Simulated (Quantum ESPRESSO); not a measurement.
## MgS (Niningerite): band edges, effective masses and transport

How do electrons and holes move in MgS (Niningerite)? Find the band edges, their curvature and the transport coefficients against doping.

Calculated with Quantum ESPRESSO 7.5; DFT PBEsol, scalar-relativistic, plane waves, PseudoDojo norm-conserving pseudopotentials.

### Step 1. Set-up

Symmetry: Fm-3m, No. 225, cubic system. Conventional cell: a = 5.203 Å, b = 5.203 Å, c = 5.203 Å, α = 90.00°, β = 90.00°, γ = 90.00°. Nearest to Mg lie 6 S at 2.60 Å. Nearest to S lie 6 Mg at 2.60 Å. Farther neighbours and most contacts between anions are not listed.

### Step 2. A first look on a coarse mesh

A cheap first run: it tells metal from semiconductor and sets the mesh and the occupations of what follows.

probe.in

```
 &control
    calculation='scf',
    prefix='x',
    outdir='./tmp',
    pseudo_dir='./pseudo',
    tprnfor=.true.,
    tstress=.true.,
    verbosity='high',
 /
 &system
    ibrav=0,
    nat=2,
    ntyp=2,
    ecutwfc=84.0,
    occupations='smearing',
    smearing='gaussian',
    degauss=0.01,
 /
 &electrons
    conv_thr=1.0d-07,
    mixing_beta=0.7,
    electron_maxstep=100,
 /
ATOMIC_SPECIES
 Mg     24.3050  Mg.upf
 S      32.0600  S.upf
CELL_PARAMETERS angstrom
     0.000000000    2.601650000    2.601650000
     2.601650000    0.000000000    2.601650000
     2.601650000    2.601650000    0.000000000
ATOMIC_POSITIONS crystal
 Mg     0.000000000   0.000000000   0.000000000
 S      0.500000000   0.500000000   0.500000000
K_POINTS automatic
 6 6 6 0 0 0
```

The run is started by

```bash
> OMP_NUM_THREADS=1 mpirun -n 4 pw.x -nk 4 -in probe.in > probe.out
```

The log of the run:

```text
Program PWSCF v.7.5

     This program is part of the open-source Quantum ESPRESSO suite
     for quantum simulation of materials; please cite
         "P. Giannozzi et al., J. Phys.:Condens. Matter 21 395502 (2009);
         "P. Giannozzi et al., J. Phys.:Condens. Matter 29 465901 (2017);
         "P. Giannozzi et al., J. Chem. Phys. 152 154105 (2020);
     in publications or presentations arising from this work. More details at

     Message from routine setup:
     using ibrav=0 with symmetry is DISCOURAGED, use correct ibrav instead

     G-vector sticks info
     --------------------
     sticks:   dense  smooth     PW     G-vecs:    dense   smooth      PW
     Sum        1123    1123    337                24693    24693    3943

     Using Slab Decomposition

     bravais-lattice index     =            0
     lattice parameter (alat)  =       6.9528  a.u.
     unit-cell volume          =     237.6694 (a.u.)^3
     number of atoms/cell      =            2
     number of atomic types    =            2
     number of electrons       =        16.00
     number of Kohn-Sham states=           12
     kinetic-energy cutoff     =      84.0000  Ry
     charge density cutoff     =     336.0000  Ry
     scf convergence threshold =      1.0E-07
     mixing beta               =       0.7000
     number of iterations used =            8  plain     mixing
     Exchange-correlation= PBESOL
                           (   1   4  10   8   0   0   0)

     celldm(1)=   6.952848  celldm(2)=   0.000000  celldm(3)=   0.000000
     celldm(4)=   0.000000  celldm(5)=   0.000000  celldm(6)=   0.000000

     crystal axes: (cart. coord. in units of alat)
               a(1) = (   0.000000   0.707107   0.707107 )
               a(2) = (   0.707107   0.000000   0.707107 )
               a(3) = (   0.707107   0.707107   0.000000 )

     reciprocal axes: (cart. coord. in units 2 pi/alat)
               b(1) = ( -0.707107  0.707107  0.707107 )
               b(2) = (  0.707107 -0.707107  0.707107 )
               b(3) = (  0.707107  0.707107 -0.707107 )

     PseudoPot. # 1 for Mg read from file:
     ./pseudo/Mg.upf
     Pseudo is Norm-conserving, Zval = 10.0
     Using radial grid of 1510 points,  4 beta functions with:
                l(1) =   0
                l(2) =   0
                l(3) =   1
                l(4) =   1

     PseudoPot. # 2 for S  read from file:
     ./pseudo/S.upf
     Pseudo is Norm-conserving + core correction, Zval =  6.0
     Using radial grid of 1146 points,  6 beta functions with:
                l(1) =   0
                l(2) =   0
                l(3) =   1
                l(4) =   1
                l(5) =   2
                l(6) =   2

     atomic species   valence    mass     pseudopotential
     Mg               10.00    24.30500     Mg( 1.00)
     S                 6.00    32.06000     S ( 1.00)

     48 Sym. Ops., with inversion, found

                                    s                        frac. trans.

      isym =  1     identity

 cryst.   s( 1) = (     1          0          0      )
                  (     0          1          0      )
                  (     0          0          1      )

 cart.    s( 1) = (  1.0000000 -0.0000000  0.0000000 )
                  ( -0.0000000  1.0000000  0.0000000 )
                  ( -0.0000000  0.0000000  1.0000000 )

      isym =  2     180 deg rotation - cart. axis [0,0,1]

 cryst.   s( 2) = (     0          1         -1      )
                  (     1          0         -1      )
                  (     0          0         -1      )

 cart.    s( 2) = ( -1.0000000  0.0000000  0.0000000 )
                  (  0.0000000 -1.0000000  0.0000000 )
                  (  0.0000000 -0.0000000  1.0000000 )

      isym =  3     180 deg rotation - cart. axis [0,1,0]

 cryst.   s( 3) = (     0         -1          1      )
                  (     0         -1          0      )
                  (     1         -1          0      )

 cart.    s( 3) = ( -1.0000000 -0.0000000 -0.0000000 )
                  (  0.0000000  1.0000000 -0.0000000 )
                  (  0.0000000  0.0000000 -1.0000000 )

      isym =  4     180 deg rotation - cart. axis [1,0,0]

 cryst.   s( 4) = (    -1          0          0      )
                  (    -1          0          1      )
                  (    -1          1          0      )

 cart.    s( 4) = (  1.0000000  0.0000000 -0.0000000 )
                  ( -0.0000000 -1.0000000 -0.0000000 )
                  ( -0.0000000 -0.0000000 -1.0000000 )

      isym =  5     180 deg rotation - cart. axis [1,1,0]

 cryst.   s( 5) = (    -1          0          1      )
[...]
cart.    s( 5) = ( -0.0000000  1.0000000 -0.0000000 )
[...]
isym =  6     180 deg rotation - cart. axis [1,-1,0]

 cryst.   s( 6) = (     0         -1          0      )
[...]
cart.    s( 6) = (  0.0000000 -1.0000000 -0.0000000 )
[...]
isym =  7      90 deg rotation - cart. axis [0,0,-1]

 cryst.   s( 7) = (     0          1          0      )
[...]
cart.    s( 7) = (  0.0000000  1.0000000  0.0000000 )
[...]
isym =  8      90 deg rotation - cart. axis [0,0,1]

 cryst.   s( 8) = (     1          0         -1      )
[...]
cart.    s( 8) = ( -0.0000000 -1.0000000  0.0000000 )
[...]
isym =  9     180 deg rotation - cart. axis [1,0,1]

 cryst.   s( 9) = (    -1          1          0      )
[...]
cart.    s( 9) = (  0.0000000  0.0000000  1.0000000 )
[...]
isym = 10     180 deg rotation - cart. axis [-1,0,1]

 cryst.   s(10) = (     0          0         -1      )
[...]
cart.    s(10) = ( -0.0000000  0.0000000 -1.0000000 )
[...]
isym = 11      90 deg rotation - cart. axis [0,1,0]

 cryst.   s(11) = (     0          0          1      )
[...]
cart.    s(11) = ( -0.0000000 -0.0000000  1.0000000 )
[...]
isym = 12      90 deg rotation - cart. axis [0,-1,0]

 cryst.   s(12) = (     1         -1          0      )
[...]
cart.    s(12) = (  0.0000000 -0.0000000 -1.0000000 )
[...]
isym = 13     180 deg rotation - cart. axis [0,1,1]

 cryst.   s(13) = (     1          0          0      )
[...]
cart.    s(13) = ( -1.0000000  0.0000000 -0.0000000 )
[...]
isym = 14     180 deg rotation - cart. axis [0,1,-1]

[...]
10.7072  13.1103  13.1103  16.3883

     occupation numbers
     1.0000   1.0000   1.0000   1.0000   1.0000   1.0000   1.0000   1.0000
     0.0000   0.0000   0.0000   0.0000

          k = 0.2357 0.0000-0.0000 (  3103 PWs)   bands (ev):

   -68.0944 -35.0391 -35.0382 -35.0382  -6.0096   4.7550   5.7762   5.7762
    11.5490  12.6959  14.1145  15.2783

     occupation numbers
     1.0000   1.0000   1.0000   1.0000   1.0000   1.0000   1.0000   1.0000
     0.0000   0.0000   0.0000   0.0000

          k = 0.3536 0.1179-0.1179 (  3082 PWs)   bands (ev):

   -68.0943 -35.0416 -35.0387 -35.0387  -5.4888   3.1117   5.2984   5.4212
    11.5138  12.7676  13.6915  15.0550

     occupation numbers
     1.0000   1.0000   1.0000   1.0000   1.0000   1.0000   1.0000   1.0000
     0.0000   0.0000   0.0000   0.0000

          k =-0.2357-0.4714 0.4714 (  3081 PWs)   bands (ev):

   -68.0942 -35.0436 -35.0394 -35.0388  -4.9562   1.8404   4.7023   5.3864
    11.2973  12.6794  14.1054  15.6257

     occupation numbers
     1.0000   1.0000   1.0000   1.0000   1.0000   1.0000   1.0000   1.0000
     0.0000   0.0000   0.0000   0.0000

          k =-0.1179-0.3536 0.3536 (  3079 PWs)   bands (ev):

   -68.0942 -35.0430 -35.0396 -35.0384  -5.0927   2.1447   4.5055   5.6915
    11.8135  12.8089  13.8034  15.4154

     occupation numbers
     1.0000   1.0000   1.0000   1.0000   1.0000   1.0000   1.0000   1.0000
     0.0000   0.0000   0.0000   0.0000

          k = 0.0000-0.2357 0.2357 (  3082 PWs)   bands (ev):

[...]
occupation numbers
[...]
k = 0.4714 0.0000-0.0000 (  3090 PWs)   bands (ev):

[...]
occupation numbers
[...]
k =-0.1179-0.5893 0.5893 (  3094 PWs)   bands (ev):

[...]
occupation numbers
[...]
k =-0.0000-0.4714 0.4714 (  3100 PWs)   bands (ev):

[...]
occupation numbers
[...]
k =-0.7071 0.0000 0.0000 (  3058 PWs)   bands (ev):

   -68.0941 -35.0436 -35.0401 -35.0401  -4.6626   2.0662   4.6118   4.6118
     9.0145  10.5674  18.1783  19.5818

     occupation numbers
     1.0000   1.0000   1.0000   1.0000   1.0000   1.0000   1.0000   1.0000
     0.0000   0.0000   0.0000   0.0000

          k =-0.2357-0.4714 0.7071 (  3087 PWs)   bands (ev):

   -68.0942 -35.0424 -35.0402 -35.0390  -5.0099   2.5820   4.0895   5.0657
    11.5324  12.8071  13.5044  16.0510

     occupation numbers
     1.0000   1.0000   1.0000   1.0000   1.0000   1.0000   1.0000   1.0000
     0.0000   0.0000   0.0000   0.0000

          k =-0.1179-0.3536 0.5893 (  3102 PWs)   bands (ev):

   -68.0941 -35.0427 -35.0410 -35.0394  -4.7293   2.3405   3.5618   4.7078
    11.5754  12.9039  14.8789  15.1281

     occupation numbers
     1.0000   1.0000   1.0000   1.0000   1.0000   1.0000   1.0000   1.0000
     0.0000   0.0000   0.0000   0.0000

          k =-0.7071 0.2357 0.0000 (  3104 PWs)   bands (ev):

   -68.0941 -35.0427 -35.0409 -35.0401  -4.6269   2.5127   3.6971   4.0723
    10.6628  12.4080  15.3706  15.9771

     occupation numbers
     1.0000   1.0000   1.0000   1.0000   1.0000   1.0000   1.0000   1.0000
     0.0000   0.0000   0.0000   0.0000

     the Fermi energy is     8.2302 ev

!    total energy              =    -140.86237449 Ry
     estimated scf accuracy    <       0.00000003 Ry
     smearing contrib. (-TS)   =      -0.00000000 Ry
     internal energy E=F+TS    =    -140.86237449 Ry

     The total energy is F=E-TS. E is the sum of the following terms:
     one-electron contribution =     -86.46878297 Ry
     hartree contribution      =      44.33263722 Ry
     xc contribution           =     -22.01275221 Ry
     ewald contribution        =     -76.71347653 Ry

     convergence has been achieved in   6 iterations

     Forces acting on atoms (cartesian axes, Ry/au):

     atom    1 type  1   force =    -0.00000000    0.00000000   -0.00000000
     atom    2 type  2   force =    -0.00000000   -0.00000000   -0.00000000
     The non-local contrib.  to forces
     atom    1 type  1   force =    -0.00000000    0.00000000    0.00000000
     atom    2 type  2   force =    -0.00000000   -0.00000000    0.00000000
     The ionic contribution  to forces
     atom    1 type  1   force =    -0.00000000   -0.00000000   -0.00000000
     atom    2 type  2   force =    -0.00000000    0.00000000   -0.00000000
     The local contribution  to forces
     atom    1 type  1   force =     0.00000000    0.00000000    0.00000000
     atom    2 type  2   force =     0.00000000   -0.00000000    0.00000000
     The core correction contribution to forces
     atom    1 type  1   force =     0.00000000    0.00000000    0.00000000
     atom    2 type  2   force =     0.00000000   -0.00000000    0.00000000
     The Hubbard contrib.    to forces
     atom    1 type  1   force =     0.00000000    0.00000000    0.00000000
     atom    2 type  2   force =     0.00000000    0.00000000    0.00000000
     The SCF correction term to forces
     atom    1 type  1   force =     0.00000000    0.00000000    0.00000000
     atom    2 type  2   force =    -0.00000000    0.00000000    0.00000000

     Total force =     0.000000     Total SCF correction =     0.000000

     Computing stress (Cartesian axis) and pressure

          total   stress  (Ry/bohr**3)                   (kbar)     P=       -8.55
  -0.00005810   0.00000000   0.00000000           -8.55        0.00        0.00
   0.00000000  -0.00005810   0.00000000            0.00       -8.55        0.00
   0.00000000   0.00000000  -0.00005810            0.00        0.00       -8.55

     kinetic stress (kbar)  31200.38     -0.00      0.00
                               -0.00  31200.38     -0.00
                                0.00     -0.00  31200.38

     local   stress (kbar)  -8163.63     -0.00      0.00
                               -0.00  -8163.63      0.00
                                0.00      0.00  -8163.63

     nonloc. stress (kbar) -12217.93      0.00      0.00
                                0.00 -12217.93      0.00
                                0.00      0.00 -12217.93

     hartree stress (kbar)   9146.54     -0.00      0.00
                               -0.00   9146.54      0.00
                                0.00      0.00   9146.54

     exc-cor stress (kbar)  -2955.25     -0.00      0.00
                               -0.00  -2955.25      0.00
                                0.00      0.00  -2955.25

     corecor stress (kbar)  -1191.42     -0.00      0.00
                               -0.00  -1191.42      0.00
                                0.00      0.00  -1191.42

     ewald   stress (kbar) -15827.23      0.00      0.00
                                0.00 -15827.23      0.00
                                0.00      0.00 -15827.23

     hubbard stress (kbar)      0.00      0.00      0.00
                                0.00      0.00      0.00
                                0.00      0.00      0.00

     DFT-D   stress (kbar)      0.00      0.00      0.00
[...]
XDM     stress (kbar)      0.00      0.00      0.00
[...]
dft-nl  stress (kbar)      0.00      0.00      0.00
                                0.00      0.00      0.00
                                0.00      0.00      0.00

     TS-vdW  stress (kbar)      0.00      0.00      0.00
                                0.00      0.00      0.00
                                0.00      0.00      0.00

     MDB     stress (kbar)      0.00      0.00      0.00
                                0.00      0.00      0.00
                                0.00      0.00      0.00

     3D-RISM stress (kbar)      0.00      0.00      0.00
                                0.00      0.00      0.00
                                0.00      0.00      0.00

     Writing all to output data dir ./tmp/x.save/ :
     XML data file, charge density, pseudopotentials, collected wavefunctions

   JOB DONE.
```

The job ended after 3.4 s (4 MPI ranks of Arm Neoverse V1, shared host; peak memory 0.08 GiB).

Numbers from this step:

* free energy: -1916.5302 eV
* energy per atom: -958.2651 eV
* volume per atom: 17.61 Å³
* pressure: -0.8550 GPa
* gap on the ground-state mesh: 2.700 eV

The cell starts near rest (-0.9 GPa), and the mesh shows a gap of 2.70 eV.

[end of part 1 of 4]

[Launcher and loader lines and one remark on files are left out of these logs.]

[Logs are printed without paths, hosts, clocks, repeated set-up lines and the standing remarks that a program may print on its own settings, such as how far it seeks lower states.]

[Hosts, paths, dates, database ids (printed as entryN), source tags and the programs' standing remarks are cut or masked in the printed files.]
